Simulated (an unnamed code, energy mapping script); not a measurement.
# EuO: exchange couplings worked by hand

A handful of total energies of EuO fix a spin model. One order is withheld as a test.

Main program and level: unnamed code; PBEsol with U = 3 eV on Eu f, ortho-atomic projectors; plane waves, U on orthogonalised atomic orbitals unless named otherwise, collinear spin, no spin–orbit coupling.

**Measured values to reproduce.**

“Measurements of thermodynamic and transport properties of EuC2: a low-temperature analogue of EuO” (2011, arxiv:1103.0980) quotes from earlier work for EuO (bulk crystal): ordering temperature (Curie temperature, quoted) 69 K [literature value quoted in passing, without reference or sample details].

This is a report of a sequence of runs, with most program output left out.

**1. Set-up**

It takes space group Fm-3m (No. 225, cubic). Conventional cell: a = 5.144 Å, b = 5.144 Å, c = 5.144 Å, α = 90.00°, β = 90.00°, γ = 90.00°. Eu has 6 O at 2.57 Å nearest. Nearest to O lie 6 Eu at 2.57 Å. Farther neighbours and most contacts between anions are not listed.

Coordinates:

```cif
data_structure
_symmetry_space_group_name_H-M 'Fm-3m'
_symmetry_Int_Tables_number 225
_cell_length_a 5.1439
_cell_length_b 5.1439
_cell_length_c 5.1439
_cell_angle_alpha 90.000
_cell_angle_beta 90.000
_cell_angle_gamma 90.000
_cell_volume 136.11
loop_
_atom_site_label
_atom_site_type_symbol
_atom_site_symmetry_multiplicity
_atom_site_Wyckoff_symbol
_atom_site_fract_x
_atom_site_fract_y
_atom_site_fract_z
_atom_site_occupancy
Eu1 Eu 4 a 0.00000 0.00000 0.00000 1
O1 O 4 b 0.50000 0.00000 0.00000 1
```

**2. Two of the runs**

The parallel order and one order with opposed moments, in one cell and on one mesh:

Input file input.yaml:

```yaml
crystal:
  lattice:
    - [0.0, -2.57195, -2.57195]
    - [-2.57195, 0.0, -2.57195]
    - [2.57195, 2.57195, -5.1439]
  atoms:
    - { symbol: Eu, position: [0.5, 0.5, 0.5], spin: 7.0 }
    - { symbol: Eu, position: [0.0, 0.0, 0.0], spin: 7.0 }
    - { symbol: O, position: [0.75, 0.75, 0.75] }
    - { symbol: O, position: [0.25, 0.25, 0.25] }
magnetization:
  spin_polarized: true
kpoints:
  mp_grid: { grid: [13, 13, 13] }
hamiltonian:
  xc: pbesol
  hubbard:
    sites:
      - { species: Eu, l: f, u_eff: 3.0 }
      - { site: 0, l: f, u_eff: 3.0, starting_ns: [{ spin: up, occupation_matrix: eu1_major }, { spin: down, occupation_matrix: eu1_minor }] }
      - { site: 1, l: f, u_eff: 3.0, starting_ns: [{ spin: up, occupation_matrix: eu1_major }, { spin: down, occupation_matrix: eu1_minor }] }
    projectors: ortho-atomic
    occupation_matrices:
      eu1_major:
        matrix:
          - [0.973, 0.0, 0.0, 0.0, 0.0, 0.0, 0.0]
          - [0.0, 0.982, 0.0, 0.0, 0.0, 0.007, 0.0]
          - [0.0, 0.0, 0.982, 0.0, 0.0, 0.0, -0.007]
          - [0.0, 0.0, 0.0, 0.988, 0.0, 0.0, 0.0]
          - [0.0, 0.0, 0.0, 0.0, 0.975, 0.0, 0.0]
          - [0.0, 0.007, 0.0, 0.0, 0.0, 0.978, 0.0]
          - [0.0, 0.0, -0.007, 0.0, 0.0, 0.0, 0.978]
      eu1_minor:
        matrix:
          - [0.006, 0.0, 0.0, 0.0, 0.0, 0.0, 0.0]
          - [0.0, 0.004, 0.0, 0.0, 0.0, -0.002, 0.0]
          - [0.0, 0.0, 0.004, 0.0, 0.0, 0.0, 0.002]
          - [0.0, 0.0, 0.0, 0.002, 0.0, 0.0, 0.0]
          - [0.0, 0.0, 0.0, 0.0, 0.001, 0.0, 0.0]
          - [0.0, -0.002, 0.0, 0.0, 0.0, 0.005, 0.0]
          - [0.0, 0.0, 0.002, 0.0, 0.0, 0.0, 0.005]
scf:
  occupations: { method: fermi_dirac, width: 0.05 }
output:
  eigenvalues: true
```

The run is started by

```bash
> dft run input.yaml --threads 4 --pin off --max-ram 8192MiB --backend cpu --events-out ev --progress --plain --runs-dir out
```

Wall time 71 s (4 threads of Arm Neoverse V2, shared host); peak memory 2.4 GiB; 4.3 min of CPU time.

input.yaml, as its differences from that of step 2:

```diff
@@ -7,3 +7,3 @@
     - { symbol: Eu, position: [0.5, 0.5, 0.5], spin: 7.0 }
-    - { symbol: Eu, position: [0.0, 0.0, 0.0], spin: 7.0 }
+    - { symbol: Eu, position: [0.0, 0.0, 0.0], spin: -7.0 }
     - { symbol: O, position: [0.75, 0.75, 0.75] }
@@ -20,3 +20,3 @@
       - { site: 0, l: f, u_eff: 3.0, starting_ns: [{ spin: up, occupation_matrix: eu1_major }, { spin: down, occupation_matrix: eu1_minor }] }
-      - { site: 1, l: f, u_eff: 3.0, starting_ns: [{ spin: up, occupation_matrix: eu1_major }, { spin: down, occupation_matrix: eu1_minor }] }
+      - { site: 1, l: f, u_eff: 3.0, starting_ns: [{ spin: up, occupation_matrix: eu1_minor }, { spin: down, occupation_matrix: eu1_major }] }
     projectors: ortho-atomic
```

The job ended after 75 s (4 threads; peak memory 2.5 GiB).

At zero occupation width the energies are -18456.27676 and -18456.18998 eV for 2 Eu atoms, so ΔE = 1000 × (-18456.18998 − (-18456.27676)) / 2 = 43.39 meV a magnetic atom.

**3. The orders used, and who is opposed**

Each order is measured in this way from the parallel run of its own cell. n counts, for a mean magnetic atom, the neighbours of each shell whose moment is opposed.

| order | ΔE (meV) | n at 3.64 Å (of 12) | n at 5.14 Å (of 6) |
| --- | --- | --- | --- |
| compensated +− in cell A | 43.39 | 6 | 6 |
| compensated +− in cell B | 41.15 | 8 | 0 |
| uncompensated ++− in cell C | ? | 5.33 | 1.33 |

Wanted: the couplings, and ΔE of the order “uncompensated ++− in cell C”.

**4. The equations**

With E = −Σ J e·e over ordered pairs of unit vectors, an atom's energy is −Σ J (z − 2n), since each opposed neighbour turns +1 into −1. Against the parallel order, ΔE = 2 Σ n J:

- 12 J₁ + 12 J₂ = 43.39
- 16 J₁ = 41.15

Cramer's rule: the determinant of the left side is D = -192; with the column of each J replaced by the energies it is D₁ = -493.8 and D₂ = -200.4. So J₁ = 2.57 meV and J₂ = 1.04 meV.

**5. The order left out**

ΔE = 10.66 × (2.57) + 2.66 × (1.04) = 30.19 meV.

**6. Mean-field temperature**

In the lowest order (parallel) a spin feels the field h = 2 J₀ m with J₀ = Σ J (z − 2n) = (2.57) × (12) + (1.04) × (6) = 37.13 meV. For classical unit spins m ≈ h/3k_BT near the transition, so k_BT = 2 J₀/3 and T = 2 × 37.13 / (3 × 0.08617) = 287 K.

**7. What came out**

| Quantity | Value |
| --- | --- |
| J₁, Eu–Eu at 3.64 Å | 2.57 meV |
| J₂, Eu–Eu at 5.14 Å | 1.04 meV |
| ΔE predicted for the withheld order | 30.2 meV |
| ΔE of the withheld run | 30.4 meV |
| mean-field temperature by hand | 287 K |

The hand solution predicts 30.19 meV and the withheld run gave 30.40 meV, a miss of 0.21 meV on a scale of 43.4 meV, so these shells carry the energies well. A least-squares fit to all 4 orders gives 2.65, 1.04 and -0.0275 meV, with a third shell at 6.30 Å that the hand model leaves out. The least-squares couplings give 289 K in mean field and 226 K by Monte Carlo, which keeps the fluctuations. Classical unit spins leave out the factor (S+1)/S, and mean field runs high for given couplings; the two errors pull opposite ways. Every order is gapless on its mesh at this level, so a short model of fixed moments is a rougher picture than for an insulator. This set was picked because its moments stay put and its equations are well conditioned; many sets are less well behaved. Shells left out of the hand model add to these values wherever the orders used reverse them, so each J is partly a sum. A fit with one more shell, at 7.27 Å, gives 2.6, 1.0, -0.024 and 0.041 meV and 291 K in mean field.

Computed beside measured:

```
                                  quantity  measured  mean field, by hand  Monte Carlo, fitted couplings
ordering temperature (classical spins) (K)        69       287 (+316.3 %)                 226 (+228.0 %)
```

Measured values from arxiv:1103.0980 (2011).

**Verdict.** For the ordering temperature, of the levels listed nearest comes Monte Carlo, fitted couplings (+228.0 %, a clear miss) and farthest mean field, by hand (+316.3 %, a clear miss). No cell relaxation is part of this session.

[Logs and program files are shortened in this print: banners, set-up blocks, solver, clock and traceback lines can be left out without a mark of their own.]

[Logs are printed without paths, hosts, clocks, repeated set-up lines and the standing remarks that a program may print on its own settings, such as how far it seeks lower states.]

[Hosts, paths, dates, database ids (printed as entryN), source tags and the programs' standing remarks are cut or masked in the printed files.]

[Where a cell is said to come from a database of computed structures, the database is the Materials Project.]
